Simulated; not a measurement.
## Collinear magnetic orders of EuSi3Rh

A self-consistent run ends on one state, which hangs on the start. Several orders of EuSi3Rh are therefore started and their energies compared.

Method: PBEsol with U = 6 eV on Eu f; plane-wave spin-polarised DFT, collinear, default PAW files, self-consistent single point.

**1. The starting structure**

Symmetry: I4mm, No. 107, tetragonal system. The conventional cell has a = 4.211 Å, b = 4.211 Å, c = 9.885 Å, α = 90.00°, β = 90.00°, γ = 90.00°. Nearest to Eu lie 12 Si at 3.10 to 3.33 Å and 5 Rh at 3.34 to 3.44 Å. Nearest to Si lie 1 Rh at 2.38 Å and 4 Si at 2.58 Å and 4 Eu at 3.10 Å. Nearest to Si lie 2 Rh at 2.36 Å and 6 Si at 2.58 to 2.98 Å and 4 Eu at 3.17 to 3.33 Å. Nearest to Rh lie 5 Si at 2.36 to 2.38 Å and 5 Eu at 3.34 to 3.44 Å. Farther neighbours are not listed.

**2. Run 1 (ferro +)**

The first start has every moment pointing the same way.

Contents of input.yaml:

```yaml
crystal:
  lattice:
    - [-2.10541279, 2.10541279, 4.94247854]
    - [2.10541279, -2.10541279, 4.94247854]
    - [2.10541279, 2.10541279, -4.94247854]
  atoms:
    - { symbol: Eu, position: [0.00259522, 0.00259522, 0.0], spin: 7.0 }
    - { symbol: Si, position: [0.41406473, 0.41406473, 0.0] }
    - { symbol: Si, position: [0.26334815, 0.76334815, 0.5] }
    - { symbol: Si, position: [0.76334815, 0.26334815, 0.5] }
    - { symbol: Rh, position: [0.65464475, 0.65464475, 0.0] }
magnetization:
  spin_polarized: true
kpoints:
  mp_grid: { grid: [12, 12, 12] }
hamiltonian:
  xc: pbesol
  hubbard:
    sites: [{ species: Eu, l: f, u_eff: 6.0 }]
    projectors: ortho-atomic
scf:
  occupations: { method: fermi_dirac, width: 0.05 }
  lower_state_search: "off"
checkpoint:
  write: ground.run
  compress: false
  write_wavefunctions: false
  write_every: 100000
```

Launch:

```console
$ dft run input.yaml --threads 4 --pin off --max-ram 15360MiB --backend cpu --events-out ev --progress --plain --runs-dir out
```

Numbers of over 12 decimals in the logs are rounded to 6 here.

Log:

```text
Engine: dft, aarch64-unknown-linux-gnu
Pseudopotentials: kind: paw
Pseudopotential: Eu, paw, valence charge 17, recommended cutoff 420 eV (normal), Eu.paw
Pseudopotential: Si, paw, valence charge 4, recommended cutoff 420 eV (normal), Si.paw
Pseudopotential: Rh, paw, valence charge 17, recommended cutoff 420 eV (normal), Rh.paw
Functional definition: PBEsol
  exchange = pbesol_x
  correlation = pbesol_c
Crystal: 5 atoms, lattice volume = 87.635 Å³
Basis set: ecut = 420 eV, 1669 PW (Γ)
Bands: 32, of which v1, the nominal top of the filled ones, is band 23 counted from 1 (22 counted from 0)
Symmetry: 8 space group operations
Space group: I4mm (ITA 107), of the structure as read, at distance tolerance 4.4e-5 Å
Magnetic group: BNS 107.227 (UNI 887), of the structure as read, at distance tolerance 4.4e-5 Å
k-points: 163 of 1728 (time reversal used)
Non-local potential: Eu, projectors of the file, l = 0: 3, l = 1: 2, l = 2: 2, l = 3: 3
Non-local potential: Si, projectors of the file, l = 0: 2, l = 1: 2, l = 2: 2
Non-local potential: Rh, projectors of the file, l = 0: 3, l = 1: 2, l = 2: 2, l = 3: 1
PAW form: soft (Blöchl's): semilocal exchange-correlation on the pseudo side does not see the compensation charge
PAW frozen core: Eu, regenerated for the run's functional, and the local potential with it (the file was generated under x = pbe(κ = 0.804, μ = 0.219515), c = pbe(β = 0.066725))
PAW frozen core: Si, regenerated for the run's functional, and the local potential with it (the file was generated under x = pbe(κ = 0.804, μ = 0.219515), c = pbe(β = 0.066725))
PAW frozen core: Rh, regenerated for the run's functional, and the local potential with it (the file was generated under x = pbe(κ = 0.804, μ = 0.219515), c = pbe(β = 0.066725))
PAW one-centre angular grid: Eu, 590 points (default); XC on 64 Gauss nodes
PAW one-centre angular grid: Si, 110 points (default); XC on 64 Gauss nodes
PAW one-centre angular grid: Rh, 590 points (default); XC on 64 Gauss nodes
Initial density: superposition of atomic densities (chi_scale 0.1, normalization cell)
Starting moments: Σ|m| = 7 μB on 1 of 5 sites
Initial wavefunctions: pseudopotential atomic-orbital guess
Functional: x = pbesol(κ = 0.804, μ = 0.123457), c = pbesol(β = 0.046)
SCF iter   1: F=—  HF=-16870.073890 eV  |F-HF|=—  |Δ(HF+E_count)|=         —  Δρ=2.20e-1 (↑2.20e-1 ↓1.69e-1)  dr2=8.47e0  dr2_m=2.92e1  M=7.231 μB ∫|m|=7.488 μB  β_m=1.00  ethr=3.10e-3  ⟨swp⟩=6.6  Hψ=45638  notcnv=0
preconditioner: auto → Kerker (q_TF=auto, 2.450 Å⁻¹)  [metal: Δε(μ)=0.002 eV  Ē_g=10.083 eV  σ=0.050 eV  W_gap=0.01  n_scr=22 (ndim 8)  ℏωp=23.8 eV  f_vac=0.000  D(μ)=1.95/eV (n_scr^D=10)]
spin=Collinear: Kerker preconditioning applied to the charge; magnetization (m = ρ↑ − ρ↓) channel mixes plain (no charge-response kernel on spin).
SCF iter   2: F=—  HF=-16862.593503 eV  |F-HF|=—  |Δ(HF+E_count)|=    7.48e0  Δρ=3.65e-2 (↑3.65e-2 ↓2.04e-2)  dr2=9.90e-1  dr2_m=4.62e-1  M=7.020 μB ∫|m|=7.275 μB  β_m=1.00  ethr=3.10e-3  ⟨swp⟩=3.4  Hψ=26663  notcnv=0  defer=750
SCF iter   3: F=—  HF=-16865.646504 eV  |F-HF|=—  |Δ(HF+E_count)|=    3.05e0  Δρ=1.34e-2 (↑1.34e-2 ↓9.09e-3)  dr2=4.15e-1  dr2_m=1.54e-2  M=6.969 μB ∫|m|=7.185 μB  β_m=1.00  ethr=2.15e-3  ⟨swp⟩=3.1  Hψ=16999  notcnv=0  defer=779
SCF iter   4: F=—  HF=-16868.102499 eV  |F-HF|=—  |Δ(HF+E_count)|=    2.46e0  Δρ=1.63e-2 (↑1.63e-2 ↓2.53e-3)  dr2=1.69e-1  dr2_m=6.27e-2  M=6.873 μB ∫|m|=7.077 μB  β_m=0.30  ethr=9.03e-4  ⟨swp⟩=4.3  Hψ=21223  notcnv=0  defer=768
SCF iter   5: F=—  HF=-16869.753552 eV  |F-HF|=—  |Δ(HF+E_count)|=    1.65e0  Δρ=5.34e-3 (↑5.34e-3 ↓3.46e-3)  dr2=8.68e-3  dr2_m=1.37e-2  M=6.920 μB ∫|m|=7.118 μB  β_m=1.00  ethr=3.67e-4  ⟨swp⟩=2.8  Hψ=19195  notcnv=0  defer=650
SCF iter   6: F=—  HF=-16870.475842 eV  |F-HF|=—  |Δ(HF+E_count)|=   7.22e-1  Δρ=1.60e-3 (↑1.60e-3 ↓1.49e-3)  dr2=2.90e-3  dr2_m=7.84e-4  M=6.925 μB ∫|m|=7.120 μB  β_m=1.00  ethr=1.89e-5  ⟨swp⟩=2.5  Hψ=21971  notcnv=0  defer=643
SCF iter   7: F=—  HF=-16870.802961 eV  |F-HF|=—  |Δ(HF+E_count)|=   3.27e-1  Δρ=1.18e-3 (↑1.18e-3 ↓6.85e-4)  dr2=5.42e-4  dr2_m=6.35e-4  M=6.921 μB ∫|m|=7.116 μB  β_m=0.30  ethr=6.31e-6  ⟨swp⟩=2.5  Hψ=20776  notcnv=0  defer=630
SCF iter   8: F=—  HF=-16870.932594 eV  |F-HF|=—  |Δ(HF+E_count)|=   1.30e-1  Δρ=9.48e-4 (↑9.48e-4 ↓8.34e-4)  dr2=1.42e-4  dr2_m=5.97e-4  M=6.923 μB ∫|m|=7.116 μB  β_m=0.30  ethr=1.18e-6  ⟨swp⟩=2.5  Hψ=18368  notcnv=0  defer=619
SCF iter   9: F=—  HF=-16870.994369 eV  |F-HF|=—  |Δ(HF+E_count)|=   6.18e-2  Δρ=1.84e-3 (↑1.84e-3 ↓7.72e-4)  dr2=1.15e-3  dr2_m=1.31e-3  M=6.918 μB ∫|m|=7.111 μB  β_m=0.30  ethr=3.08e-7  ⟨swp⟩=2.9  Hψ=21662  notcnv=0  defer=619
SCF iter  10: F=—  HF=-16871.024792 eV  |F-HF|=—  |Δ(HF+E_count)|=   3.04e-2  Δρ=6.96e-4 (↑6.86e-4 ↓6.96e-4)  dr2=3.02e-6  dr2_m=3.82e-4  M=6.924 μB ∫|m|=7.115 μB  β_m=1.00  ethr=3.08e-7  ⟨swp⟩=2.5  Hψ=17010  notcnv=0  defer=611
SCF iter  11: F=—  HF=-16871.041968 eV  |F-HF|=—  |Δ(HF+E_count)|=   1.72e-2  Δρ=4.09e-4 (↑4.09e-4 ↓2.34e-4)  dr2=2.88e-4  dr2_m=1.66e-5  M=6.927 μB ∫|m|=7.118 μB  β_m=1.00  ethr=6.57e-9  ⟨swp⟩=3.5  Hψ=24961  notcnv=0  defer=611
SCF iter  12: F=—  HF=-16871.049620 eV  |F-HF|=—  |Δ(HF+E_count)|=   7.65e-3  Δρ=4.24e-4 (↑4.24e-4 ↓1.60e-4)  dr2=2.44e-4  dr2_m=2.13e-5  M=6.927 μB ∫|m|=7.118 μB  β_m=0.30  ethr=6.57e-9  ⟨swp⟩=3.1  Hψ=21648  notcnv=0  defer=610
Mixer restart at iter 12: flushing history
spin-set hold released at iteration 12 (settled: charge residual and site-moment steps within their bounds): the magnetisation degrees of freedom join the quasi-Newton model from the next iteration; the mixer history was flushed
SCF iter  13: F=—  HF=-16871.052920 eV  |F-HF|=—  |Δ(HF+E_count)|=   3.30e-3  Δρ=1.70e-4 (↑8.44e-5 ↓1.70e-4)  dr2=2.10e-5  dr2_m=9.55e-6  M=6.925 μB ∫|m|=7.116 μB  β_m=0.57  ethr=6.57e-9  ⟨swp⟩=3.1  Hψ=21656  notcnv=0  defer=605
SCF iter  14: F=—  HF=-16871.056290 eV  |F-HF|=—  |Δ(HF+E_count)|=   3.37e-3  Δρ=3.29e-4 (↑3.29e-4 ↓1.35e-4)  dr2=1.67e-4  dr2_m=1.16e-5  M=6.927 μB ∫|m|=7.117 μB  β_m=0.49  ethr=6.57e-9  ⟨swp⟩=3.0  Hψ=23383  notcnv=0  defer=605
SCF iter  15: F=—  HF=-16871.056300 eV  |F-HF|=—  |Δ(HF+E_count)|=   1.05e-5  Δρ=1.46e-4 (↑1.46e-4 ↓7.77e-5)  dr2=3.36e-6  dr2_m=9.97e-6  M=6.925 μB ∫|m|=7.115 μB  β_m=0.75  ethr=6.57e-9  ⟨swp⟩=2.9  Hψ=21250  notcnv=0  defer=605
SCF iter  16: F=—  HF=-16871.056303 eV  |F-HF|=—  |Δ(HF+E_count)|=   2.93e-6  Δρ=5.69e-5 (↑5.69e-5 ↓1.72e-5)  dr2=1.33e-6  dr2_m=1.06e-6  M=6.925 μB ∫|m|=7.115 μB  β_m=0.87  ethr=6.57e-9  ⟨swp⟩=2.0  Hψ=14816  notcnv=0  defer=605
SCF iter  17: F=—  HF=-16871.056303 eV  |F-HF|=—  |Δ(HF+E_count)|=   7.72e-8  Δρ=1.46e-5 (↑1.46e-5 ↓1.33e-5)  dr2=9.51e-7  dr2_m=5.21e-9  M=6.925 μB ∫|m|=7.115 μB  β_m=0.64  ethr=2.88e-9  ⟨swp⟩=2.0  Hψ=14694  notcnv=0  defer=603
SCF iter  18: F=-16871.056303 eV  HF=-16871.056303 eV  |F-HF|=3.97e-10  |Δ(HF+E_count)|=   1.70e-7  Δρ=1.47e-6 (↑1.18e-6 ↓1.47e-6)  dr2=2.34e-9  dr2_m=1.06e-9  M=6.925 μB ∫|m|=7.115 μB  ethr=2.17e-10  ⟨swp⟩=10.8  Hψ=47827  notcnv=0
SCF 1 converged in 18 iterations: F = -16871.056303 eV  dr2 = 2.34e-9
  greatest PAW one-centre occupation: 1.000 electrons in one spin orbital (limit 2), on the Eu atom at site 0 (counted from 0), in its partial waves of l = 0
SCF converged after 18 iterations
Magnetization: 6.9251 μB (26.4625 up, 19.5375 down)
Absolute magnetization: 7.1150 μB (∫|ρ↑−ρ↓|, with the PAW one-centre terms)
Spin contamination: 0.0944 ħ² per cell (⟨S²⟩ above its minimum at these occupations)
Per-site moments (μB) at R_I (Å): [(6.830997, 1.280170), (-0.013589, 0.980976), (-0.015567, 0.975052), (-0.015567, 0.975052), (-0.021180, 0.975052)]
Free energy (F): -16871.056303 eV
Harris-Foulkes:  -16871.056303 eV  (|F-HF|=3.97e-10)
Internal energy: -16871.042853 eV  (E = F + TS)
E sigma→0 (E₀):  -16871.049578 eV
Entropy (-TS):   -0.013451 eV (-2.690 meV/atom)
Fermi energy:    12.627147 eV
--- Per-component energies (eV) ---
  E_band       = -142.376641
  E_kinetic    = 1054.698408
  E_local      = -4602.560260  (includes V_loc(G=0)·N_el)
  E_nonlocal   = 909.401912
  E_hartree    = 1823.572370
  E_xc         = -565.609935
  E_vxc        = -627.464766  (∫ρ·V_xc dr)
  E_hubbard    = 0.376840  (on-site DFT+U / exact-exchange correction)
  E_vhub       = -19.951631  (the Hubbard potential's part of the band-sum identity)
  E_paw        = -11308.247183  (= ΣΔE_a)
  E_vpaw       = -503.648078  (= ΣTr[D̂ρ^β])
  E_aug_tail   = 0.000879  (compensation charges beyond the density's cutoff)
  E_ewald      = -4183.633595
  E_core_change = 0.957713  (= ΣΔE_core)
  E_smearing   = -0.013451  (= −TS)
  E_closure    = -0.000000  (closes the sum)
  Σ components = -16871.056303   (vs F -16871.056303, Δ=0.00e0)
Occupation matrices written to <dir>
```

Elapsed: 67 s, on 4 threads of Arm Neoverse V1, shared host; peak memory 1 GiB.

Reading the cycles: dr2 is the Hartree energy of the density residual (eV), the measure of convergence; HF is the Harris–Foulkes estimate of the energy, which meets the free energy F at convergence.

Site moment by atom:

| atom | site moment (μB) |
| --- | --- |
| Eu1 | 6.83 |
| Si2 | -0.01 |
| Si3 | -0.02 |
| Si4 | -0.02 |
| Rh5 | -0.02 |

The run ends ferromagnetic, with moments up to 6.83 μB.

**3. Run 2 (antiferro q=(0,0,1/2) +−)**

Wavevectors q are in fractions of the reciprocal vectors of the first cell as typed.

Opposed moments come next; the k mesh has the same density, so that energies compare.

The cell is doubled to 10 atoms to hold this order.

input.yaml, the sections that differ from step 2:

```yaml
crystal:
  lattice:
    - [-2.10541279, 2.10541279, 4.94247854]
    - [2.10541279, -2.10541279, 4.94247854]
    - [4.21082558, 4.21082558, -9.88495708]
  atoms:
    - { symbol: Eu, position: [0.00259522, 0.00259522, 0.0], spin: 7.0 }
    - { symbol: Eu, position: [0.00259522, 0.00259522, 0.5], spin: -7.0 }
    - { symbol: Si, position: [0.41406473, 0.41406473, 0.0] }
    - { symbol: Si, position: [0.41406473, 0.41406473, 0.5] }
    - { symbol: Si, position: [0.26334815, 0.76334815, 0.25] }
    - { symbol: Si, position: [0.26334815, 0.76334815, 0.75] }
    - { symbol: Si, position: [0.76334815, 0.26334815, 0.25] }
    - { symbol: Si, position: [0.76334815, 0.26334815, 0.75] }
    - { symbol: Rh, position: [0.65464475, 0.65464475, 0.0] }
    - { symbol: Rh, position: [0.65464475, 0.65464475, 0.5] }
kpoints:
  mp_grid: { grid: [12, 12, 6] }
# magnetization, hamiltonian, scf, checkpoint: as in step 2
```

Log:

```text
[...]
Crystal: 10 atoms, lattice volume = 175.271 Å³
Basis set: ecut = 420 eV, 3407 PW (Γ)
Bands: 64, of which v1, the nominal top of the filled ones, is band 46 counted from 1 (45 counted from 0)
Symmetry: 4 space group operations
[...]
k-points: 154 of 864 (time reversal used)
[...]
Starting moments: Σ|m| = 14 μB on 2 of 10 sites
Starting magnetic order: antiferromagnet; a translation exchanges its spin sublattices: spin-degenerate at every k-point
[...]
SCF iter   1: F=—  HF=-33740.285503 eV  |F-HF|=—  |Δ(HF+E_count)|=         —  Δρ=1.96e-1 (↑1.96e-1 ↓1.96e-1)  dr2=1.71e1  dr2_m=5.85e1  M=0.000 μB ∫|m|=14.952 μB  β_m=1.00  ethr=3.10e-3  ⟨swp⟩=6.5  Hψ=42475  notcnv=0  defer=210
[...]
SCF iter  18: F=-33742.114089 eV  HF=-33742.114089 eV  |F-HF|=1.32e-9  |Δ(HF+E_count)|=   2.74e-7  Δρ=1.33e-6 (↑1.33e-6 ↓1.33e-6)  dr2=4.24e-9  dr2_m=2.17e-9  M=0.000 μB ∫|m|=14.245 μB  ethr=1.09e-10  ⟨swp⟩=2.0  Hψ=27433  notcnv=0
SCF 1 converged in 18 iterations: F = -33742.114089 eV  dr2 = 4.24e-9
[...]
SCF converged after 18 iterations
Magnetization: 0.0000 μB (46.0000 up, 46.0000 down)
Absolute magnetization: 14.2446 μB (∫|ρ↑−ρ↓|, with the PAW one-centre terms)
[...]
Per-site moments (μB) at R_I (Å): [(6.839976, 1.280170), (-6.839976, 1.280170), (0.00245202, 0.980976), (-0.00245202, 0.980976), (6.89473982998976e-18, 0.975052), (-1.4198436927645125e-16, 0.975052), (5.4242163527372877e-17, 0.975052), (-2.097808044838048e-16, 0.975052), (-0.010886, 0.975052), (0.010886, 0.975052)]
Free energy (F): -33742.114089 eV
[...]
Internal energy: -33742.086364 eV  (E = F + TS)
E sigma→0 (E₀):  -33742.100226 eV
Entropy (-TS):   -0.027726 eV (-2.773 meV/atom)
Fermi energy:    12.630292 eV
[...]
Occupation matrices written to <dir>
```

Run time: 95 s. Hardware: 4 threads; peak memory 2.6 GiB; 6.3 min of CPU time.

Site moment by atom:

| atom | site moment (μB) |
| --- | --- |
| Eu1 | 6.84 |
| Eu2 | -6.84 |
| Si3 | 0.00 |
| Si4 | 0.00 |
| Si5 | 0.00 |
| Si6 | 0.00 |
| Si7 | 0.00 |
| Si8 | 0.00 |
| Rh9 | -0.01 |
| Rh10 | 0.01 |

The run ends antiferromagnetic, with moments up to 6.84 μB, 0.148 meV an atom below the first run in free energy.

**4. Run 3 (antiferro q=(1/2,1/2,1/2) +−)**

A self-consistent run from these starting moments shows which magnetic state they lead to.

This order needs a doubled cell of 10 atoms.

This run holds the same structure in another cell (a 5.770 → 11.540 Å, b 5.770 → 9.885 Å, c 11.540 → 4.211 Å, α 137.2 → 90.0°, β 137.2 → 68.6°, γ 62.1 → 31.1°).

input.yaml, the sections that differ from step 3:

```yaml
crystal:
  lattice:
    - [-4.21082558, 4.21082558, 9.88495708]
    - [0.0, 0.0, 9.88495708]
    - [0.0, 4.21082558, 0.0]
  atoms:
    - { symbol: Eu, position: [0.0, 0.00259522, 0.0], spin: 7.0 }
    - { symbol: Eu, position: [0.5, 0.00259522, 0.0], spin: -7.0 }
    - { symbol: Si, position: [0.0, 0.41406473, 0.0] }
    - { symbol: Si, position: [0.5, 0.41406473, 0.0] }
    - { symbol: Si, position: [0.5, 0.76334815, 0.5] }
    - { symbol: Si, position: [0.0, 0.76334815, 0.5] }
    - { symbol: Si, position: [0.0, 0.26334815, 0.5] }
    - { symbol: Si, position: [0.5, 0.26334815, 0.5] }
    - { symbol: Rh, position: [0.0, 0.65464475, 0.0] }
    - { symbol: Rh, position: [0.5, 0.65464475, 0.0] }
kpoints:
  mp_grid: { grid: [6, 12, 12] }
# magnetization, hamiltonian, scf, checkpoint: as in step 3
```

Log:

```text
[...]
Free energy (F): -33742.120914 eV
[...]
Internal energy: -33742.094343 eV  (E = F + TS)
E sigma→0 (E₀):  -33742.107628 eV
Entropy (-TS):   -0.026571 eV (-2.657 meV/atom)
Fermi energy:    12.622357 eV
[...]
Occupation matrices written to <dir>
[key lines of the parts left out:]
SCF converged after 18 iterations
Magnetization: 0.0000 μB (46.0000 up, 46.0000 down)
```

It took 76 s on 4 threads; peak memory 1.8 GiB.

Site moment by atom:

| atom | site moment (μB) |
| --- | --- |
| Eu1 | 6.84 |
| Eu2 | -6.84 |
| Si3 | 0.00 |
| Si4 | 0.00 |
| Si5 | 0.01 |
| Si6 | -0.01 |
| Si7 | 0.01 |
| Si8 | -0.01 |
| Rh9 | 0.00 |
| Rh10 | 0.00 |

The run ends antiferromagnetic, with moments up to 6.84 μB, 0.831 meV an atom below the first run in free energy.

**5. Order 4, typed as antiferro q=(0,1/2,0) +−**

A self-consistent run from these starting moments shows which magnetic state they lead to.

This order needs a doubled cell of 10 atoms.

This run holds the same structure in another cell (a 11.540 → 5.770 Å, b 9.885 → 11.540 Å, c 4.211 → 5.770 Å, α 90.0 → 137.2°, β 68.6 → 137.2°, γ 31.1 → 62.1°).

input.yaml, the sections that differ from step 4:

```yaml
crystal:
  lattice:
    - [-2.10541279, 2.10541279, 4.94247854]
    - [4.21082558, -4.21082558, 9.88495708]
    - [2.10541279, 2.10541279, -4.94247854]
  atoms:
    - { symbol: Eu, position: [0.00259522, 0.00129761, 0.0], spin: 7.0 }
    - { symbol: Eu, position: [0.00259522, 0.50129761, 0.0], spin: -7.0 }
    - { symbol: Si, position: [0.41406473, 0.207032365, 0.0] }
    - { symbol: Si, position: [0.41406473, 0.707032365, 0.0] }
    - { symbol: Si, position: [0.26334815, 0.381674075, 0.5] }
    - { symbol: Si, position: [0.26334815, 0.881674075, 0.5] }
    - { symbol: Si, position: [0.76334815, 0.131674075, 0.5] }
    - { symbol: Si, position: [0.76334815, 0.631674075, 0.5] }
    - { symbol: Rh, position: [0.65464475, 0.327322375, 0.0] }
    - { symbol: Rh, position: [0.65464475, 0.827322375, 0.0] }
kpoints:
  mp_grid: { grid: [12, 6, 12] }
# magnetization, hamiltonian, scf, checkpoint: as in step 4
```

Log:

```text
[...]
Crystal: 10 atoms, lattice volume = 175.271 Å³
Basis set: ecut = 420 eV, 3389 PW (Γ)
Bands: 64, of which v1, the nominal top of the filled ones, is band 46 counted from 1 (45 counted from 0)
Symmetry: 2 space group operations
[...]
k-points: 242 of 864 (time reversal used)
[...]
Starting moments: Σ|m| = 14 μB on 2 of 10 sites
[...]
Free energy (F): -33742.112899 eV
[...]
Internal energy: -33742.085022 eV  (E = F + TS)
E sigma→0 (E₀):  -33742.098960 eV
Entropy (-TS):   -0.027877 eV (-2.788 meV/atom)
Fermi energy:    12.629451 eV
[...]
Occupation matrices written to <dir>
[key lines of the parts left out:]
SCF converged after 18 iterations
Magnetization: 0.0000 μB (46.0000 up, 46.0000 down)
```

The job ended after 2.8 min (4 threads; peak memory 3.8 GiB; 11 min of CPU time).

The run ends antiferromagnetic, with moments up to 6.84 μB.

**6. The states side by side**

Lowest of the starts tried; no proof of the ground state. Ranking, by row:

| typed order | final state | order kept | energy over the lowest (meV an atom) | energy (meV a magnetic atom) | largest moment (μB) | net moment (μB a cell) | atoms |
| --- | --- | --- | --- | --- | --- | --- | --- |
| antiferro q=(1/2,1/2,1/2) +- | antiferromagnetic | yes | 0 | 0 | 6.836 | 0 | 10 |
| antiferro q=(0,0,1/2) +- | antiferromagnetic | yes | 0.682 | 3.412 | 6.84 | 0 | 10 |
| antiferro q=(0,1/2,0) +- | antiferromagnetic | yes | 0.802 | 4.008 | 6.836 | 0 | 10 |
| ferro + | ferromagnetic | yes | 0.831 | 4.154 | 6.831 | 6.925 | 5 |

**7. Against a Heisenberg model**

Couplings from a run on the lowest state (constrained moments), the nearest shells, then any above a tenth of the largest J:

| pair | distance (Å) | mean J (meV) | range within the shell (meV) |
| --- | --- | --- | --- |
| Eu–Eu | 4.21 | 0.175 | 0 |
| Eu–Eu | 5.77 | -0.0797 | 0 |
| Eu–Eu | 5.96 | 0.0877 | 0 |
| Eu–Eu | 8.29 | -0.107 | 0 |
| Eu–Eu | 8.42 | 0.0263 | 0 |
| Eu–Eu | 9.42 | -0.0239 | 0 |
| Eu–Eu | 9.88 | 0.170 | 0 |
| Eu–Eu | 10.21 | -0.0229 | 0 |
| Eu–Eu | 10.74 | 0.0262 | 0 |

With E = −Σ J e·e over ordered pairs, summed pair by pair out to 11.82 Å, the orders cost (meV a magnetic atom):

| typed order | self-consistent | from the couplings |
| --- | --- | --- |
| antiferro q=(1/2,1/2,1/2) +- | 0.0 | 0.0 |
| antiferro q=(0,0,1/2) +- | 3.4 | 3.9 |
| antiferro q=(0,1/2,0) +- | 4.0 | 4.6 |
| ferro + | 4.2 | 5.0 |

**8. Results**

```
lowest state found                : antiferromagnetic (typed antiferro q=(1/2,1/2,1/2) +−)
largest site moment in that state : 6.84 μB
net moment a cell in that state   : 0 μB
next state                        : antiferromagnetic, 3.41 meV a magnetic atom higher
```

In words: Of the runs that finished, the antiferromagnetic state from the start «antiferro q=(1/2,1/2,1/2) +−» lies lowest, with moments up to 6.84 μB, 3.4 meV a magnetic atom below the next, another antiferromagnetic state. The moments on Eu change by no more than 1 % between the orders, so they keep their size. The couplings rank the orders as the self-consistent runs do; the largest miss is 0.826 meV, on an order at 4.15 meV.

Caveats: Only free energies at a smearing of 0.05 eV are compared; with states at the Fermi level the differences shift at zero width. Only 4 distinct end states were reached, which is no proof of the ground state: further patterns and wavevectors are not in the ranking. The cell is a computed entry of a database, at its computed volume; whether it is the phase that this substance takes at low temperature was not checked, so the results belong to this structure alone. The program's own search for lower states was off in the run that this rests on. The 4f shell is half filled, so it carries no orbital moment to first order.

[Logs and program files are shortened in this print: banners, set-up blocks, solver, clock and traceback lines can be left out without a mark of their own.]

[Logs are printed without paths, hosts, clocks, repeated set-up lines and the standing remarks that a program may print on its own settings, such as how far it seeks lower states.]

[Hosts, paths, dates, database ids (printed as entryN), source tags and the programs' standing remarks are cut or masked in the printed files.]

[Where a cell is said to come from a database of computed structures, the database is the Materials Project.]
